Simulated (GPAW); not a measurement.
# Sr2TaGaO6 (I4/m): G0W0 with GPAW, start to end, part 2 of 2

Wanted: ground state, empty states, screening and self-energy for Sr2TaGaO6 (I4/m).

GPAW 26.7.0; LDA and many-body steps on it, plane waves. Known limits of the many-body steps: not at the basis limit; no spin-orbit coupling.

So far. Step 2 (Ground state): The gap is direct, at Γ. Step 3 (Bands along the symmetry lines): The gap is 3.940 eV, as in the run before at this level.

## (4) Empty states on the mesh, 4×4×4 mesh, 209 bands

Level of this step: DFT, LDA, plane waves, PAW (GPAW).

The sums over transitions need many empty states on a uniform mesh; this step solves for them.

Input file run.py:

```python
import json
import numpy as np
from gpaw.mpi import world
from gpaw import GPAW

calc = GPAW('gs.gpw').fixed_density(kpts={'size': (4, 4, 4), 'gamma': True},
    nbands=243,
    convergence={'bands': 209},
    txt='nscf.txt')
calc.write('full.gpw', mode='all')
res = {}
kpts = calc.get_ibz_k_points()
res['kpts'] = kpts
res['eigenvalues'] = [calc.get_eigenvalues(kpt=k) for k in range(len(kpts))]
res['n_electrons'] = calc.get_number_of_electrons()

if world.rank == 0:
    with open('result.json', 'w') as f:
        json.dump(res, f, default=lambda x: x.tolist())
```

Launch:

```
$ mpirun -n 4 gpaw python run.py
```

Numbers of over 12 decimals in the logs are rounded to 6 here.

What it wrote:

```text
Diagonalizing LCAO Hamiltonian
Converting LCAO to pw mode
convergence criteria:
- Maximum integral of absolute [eigenst]ate change: 4e-08 eV^2 / valence electron
maximum number of iterations: 100

SCF iterations
|iter     |     time |      energy | eigst |  dens |
|iter:   1|  |             | +4.03 |       |
|iter:   2|  |             | +2.82 |       |
|iter:   3|  |             | +1.70 |       |
[...]
|iter:  12|  |             | -6.52 |       |
|iter:  13|  |             | -6.92 |       |
|iter:  14|  |             | -7.53c|       |
SCF steps: 14
  __  _  _
 | _ |_)|_||  |
 |__||  | ||/\| - 26.7.0

Input parameters:
  mode=PW(ecut=600.0),
  convergence={'bands': 209},
  gpts=array([32, 32, 32]),
  kpts=MonkhorstPack(size=(4, 4, 4), gamma=True),
  maxiter=100,
  nbands=243,
  occupations=Occupations(name='fermi-dirac', width=0.001, fixmagmom=False),
  parallel={},
  xc=XC(name='LDA')
# Writing to full.gpw (mode='all')
  [... matrices ...]

timing:  # [seconds]
  Total: 0.075  # ━━━━━━━━━━━━━━━━━━━━━━━━━━━━━━━━━━━━━━━━━━━━━━━━━━━━━━━━━━━
```

Elapsed: 1.9 min, on 4 MPI ranks of Arm Neoverse V2, shared host; peak memory 1.4 GiB; 7.4 min of CPU time.

This step gave:

```
gap                                                           : 3.940 eV
k of the valence top                                          : 0, 0, 0
k of the conduction bottom                                    : 0, 0, 0
least direct gap                                              : 3.940 eV
k points computed                                             : 14
lowest point of the top converged band, above the valence top : 63.2313 eV
```

On this mesh the gap is 3.940 eV.

## (5) Screening and self-energy, 4×4×4 mesh, 199 bands, screening to 80 eV

G0W0 replaces the xc potential by the self-energy, built once from these orbitals. Only a window of levels is corrected, while the sums run over the empty bands that the input names.

This step: G0W0 on LDA, plane waves, PAW.

Input file run.py:

```python
import json
import numpy as np
from gpaw.mpi import world
from gpaw.response.g0w0 import G0W0

gw = G0W0('full.gpw',
    filename='gw',
    kpts=[0],
    bands=(34, 38),
    ecut=80,
    nbands=199,
    integrate_gamma='WS',
    ppa=True)
gw.calculate()
res = {mode: {k: v for k, v in r.items() if k != 'sigma_eskwn'}
       for mode, r in gw.all_results.items()}

if world.rank == 0:
    with open('result.json', 'w') as f:
        json.dump(res, f, default=lambda x: x.tolist())
```

Launch:

```
$ mpirun -n 4 gpaw python run.py
```

What it wrote:

```text
Using integrator: PointIntegrator
FrequencyGridDescriptor(from 0.000+0.000j to 0.000+27.211j eV, 2 points)
Nonperiodic BCs:  [False False False]
Using integrator: PointIntegrator
FrequencyGridDescriptor(from 0.000+0.000j to 0.000+27.211j eV, 2 points)
Nonperiodic BCs:  [False False False]
  ___  _ _ _
 |   || | | |
 | | || | | |
 |__ ||_____|
 |___|

BZ k-points: Symmetries present (total): 8

  [... matrices ...]
64 k-points: 4 x 4 x 4 Monkhorst-Pack grid + [1/8,1/8,1/8]
14 k-points in the irreducible part of the Brillouin zone
       k-points in crystal coordinates                weights
   0:     0.00000000    0.00000000    0.00000000          1/64
   1:     0.25000000   -0.25000000    0.00000000          4/64
   2:     0.25000000   -0.25000000    0.25000000          4/64
   3:     0.25000000    0.00000000    0.00000000          8/64
   4:     0.25000000    0.25000000   -0.25000000          2/64
   5:     0.25000000    0.25000000    0.25000000          2/64
   6:     0.50000000    0.00000000    0.25000000          8/64
   7:     0.50000000    0.00000000    0.50000000          4/64
   8:     0.50000000    0.25000000    0.00000000          8/64
   9:     0.50000000    0.25000000    0.25000000          8/64
          ...
  13:     0.50000000    0.50000000    0.50000000          1/64

Distributing spins, k-points and bands (1 x 1 x 4) over 4 processes
Number of blocks: 1

Quasi particle states:
k-points (IBZ indices): [0]
Band range: (34, 38)
  [... matrices ...]
Computational parameters:
Plane wave cut-off: 80 eV
Number of bands: 199
Coulomb cutoff: None
Broadening: 0.1 eV

fxc modes: GW
Kernel: RPA
Using Godby-Needs plasmon-pole approximation:
  Fitting energy: i*E0, E0 = 1.000 Hartree
Summing all q:

Calculating screened Coulomb potential
No Coulomb truncation
FrequencyGridDescriptor(from 0.000+0.000j to 0.000+27.211j eV, 2 points)
Removing empty qpoint cache files...

Calculating chi0 body with:
    Ground state adapter containing:
    Number of spins: 1
    Number of kpoints: 64
    Number of irreducible kpoints: 14
    Number of completely occupied states: 36
    Number of partially occupied states: 36
    Occupied states memory: 18.0 M / cpu

    Linear response parametrization:
    q_c: [0.0, 0.0, 0.0]
    Number of frequency points: 2
    Planewave cutoff: 80.0
    Number of bands: 199
    Number of planewaves: 181
    Broadening (eta): 1e-06
    comm.size: 4
    kncomm.size: 4
    blockcomm.size: 1

    Memory estimate of potentially large arrays:
        chi0_wGG: 0.999786 M / cpu
Integrating chi0 body.

Symmetries of q_c:
    Direct symmetries (Uq -> q): 8
    Indirect symmetries (TUq -> q): 0
In total 8 allowed symmetries.

  [... matrices ...]
14 groups of equivalent kpoints. 78.125% reduction.

Integral kind: response function
Integrating chi0 head and wings.

Symmetries of q_c:
    Direct symmetries (Uq -> q): 8
    Indirect symmetries (TUq -> q): 0
In total 8 allowed symmetries.

  [... matrices ...]
14 groups of equivalent kpoints. 78.125% reduction.

Integral kind: response function wings

Calculating chi0 body with:
    Ground state adapter containing:
    Number of spins: 1
    Number of kpoints: 64
    Number of irreducible kpoints: 14
    Number of completely occupied states: 36
    Number of partially occupied states: 36
    Occupied states memory: 18.0 M / cpu

    Linear response parametrization:
[... the further q-points ...]

Results:
f:      Occupation numbers
eps:     KS-eigenvalues [eV]
vxc:     KS vxc [eV]
exx:     Exact exchange [eV]
sigma:   Self-energies [eV]
dsigma:  Self-energy derivatives
Z:       Renormalization factors
qp:      QP-energies [eV]

k-point 0 (0): (0.000, 0.000, 0.000)                GW
band       f     eps     vxc     exx   sigma  dsigma       Z      qp
                                                                   GW
  34   1.000   6.176 -21.068 -26.049   4.724  -0.274   0.785   5.975
  35   1.000   6.176 -21.068 -26.049   4.724  -0.274   0.785   5.975
  36   0.000  10.116 -18.923 -13.086  -3.641  -0.203   0.832  11.943
  37   0.000  10.116 -18.923 -13.086  -3.641  -0.203   0.832  11.943
```

It took 4.7 min on 4 MPI ranks; peak memory 3 GiB.

This step gave:

```yaml
g0w0_gap_on_the_points_computed: 5.968 eV
least_direct_g0w0_gap_on_the_computed_points: 5.968 eV
z_at_the_valence_top: 0.7848
z_at_the_conduction_bottom: 0.8315
starting_gap_on_the_mesh: 3.940 eV
k_of_the_valence_top: 0, 0, 0
k_of_the_conduction_bottom: 0, 0, 0
```

The gap on the mesh goes from 3.94 eV to 5.97 eV, a correction of +2.03 eV.

Limits: finite bands, cutoff and mesh; no spin-orbit coupling. v1 is the top filled band, c1 the lowest empty one. Levels before and after the correction, in eV, zero at the valence-band top of each column:

```
           conduction bottom  valence top
Kohn-Sham               3.94         0.00
     G0W0               5.97         0.00
```

```
             level  energy (eV)
Kohn-Sham  Γ v2-v1        0.000
Kohn-Sham  Γ c1-c2        3.940
     G0W0  Γ v2-v1        0.000
     G0W0  Γ c1-c2        5.968
```

## (6) Where the time went

Times are wall times on 4 MPI ranks of Arm Neoverse V2, shared host, good to a factor of about two.

```
                          step     time  share  memory (GiB)
                  ground state  1.8 min   14 %           1.0
bands along the symmetry lines  4.3 min   34 %           1.4
      empty states on the mesh  1.9 min   15 %           1.4
     screening and self-energy  4.7 min   37 %           3.0
```

## (7) Results

- LDA gap: 3.94 eV, direct
- G0W0 gap on the mesh: 5.97 eV
- GW settings: 4×4×4 mesh, 199 bands, screening to 80 eV, Godby-Needs plasmon pole
- known limits: not at the basis limit; no spin-orbit coupling

In words: G0W0 moves the gap on the mesh from 3.94 eV to 5.97 eV (+2.03 eV), with Z of 0.78 and 0.83 at the edges. Only 1 of the mesh's irreducible points was corrected, so a valley elsewhere could overtake. Bands and cutoff are finite, so the gap is not at the basis limit. The miss can reach some tenths of an eV and take either sign; the mesh is an error of its own. These stock PAW sets were not made for GW; the filled d or f shell of Ga and Ta lies in the frozen core, which bears on start and correction. In the G0W0 run levels were corrected at 1 k point alone, so a gap called «on the mesh» is the least over those, and an edge elsewhere would be missed. The many-body steps are scalar-relativistic: spin-orbit coupling is not in them.

[Paths, hosts, dates, memory and timing lines, banners, echoed tables and standing remarks are left out of the program output.]

[Logs are printed without paths, hosts, clocks, repeated set-up lines and the standing remarks that a program may print on its own settings, such as how far it seeks lower states.]

[Runs of the session that timed out or met a known fault of the program may be left out.]

[Hosts, paths, dates, database ids (printed as entryN), source tags and the programs' standing remarks are cut or masked in the printed files.]
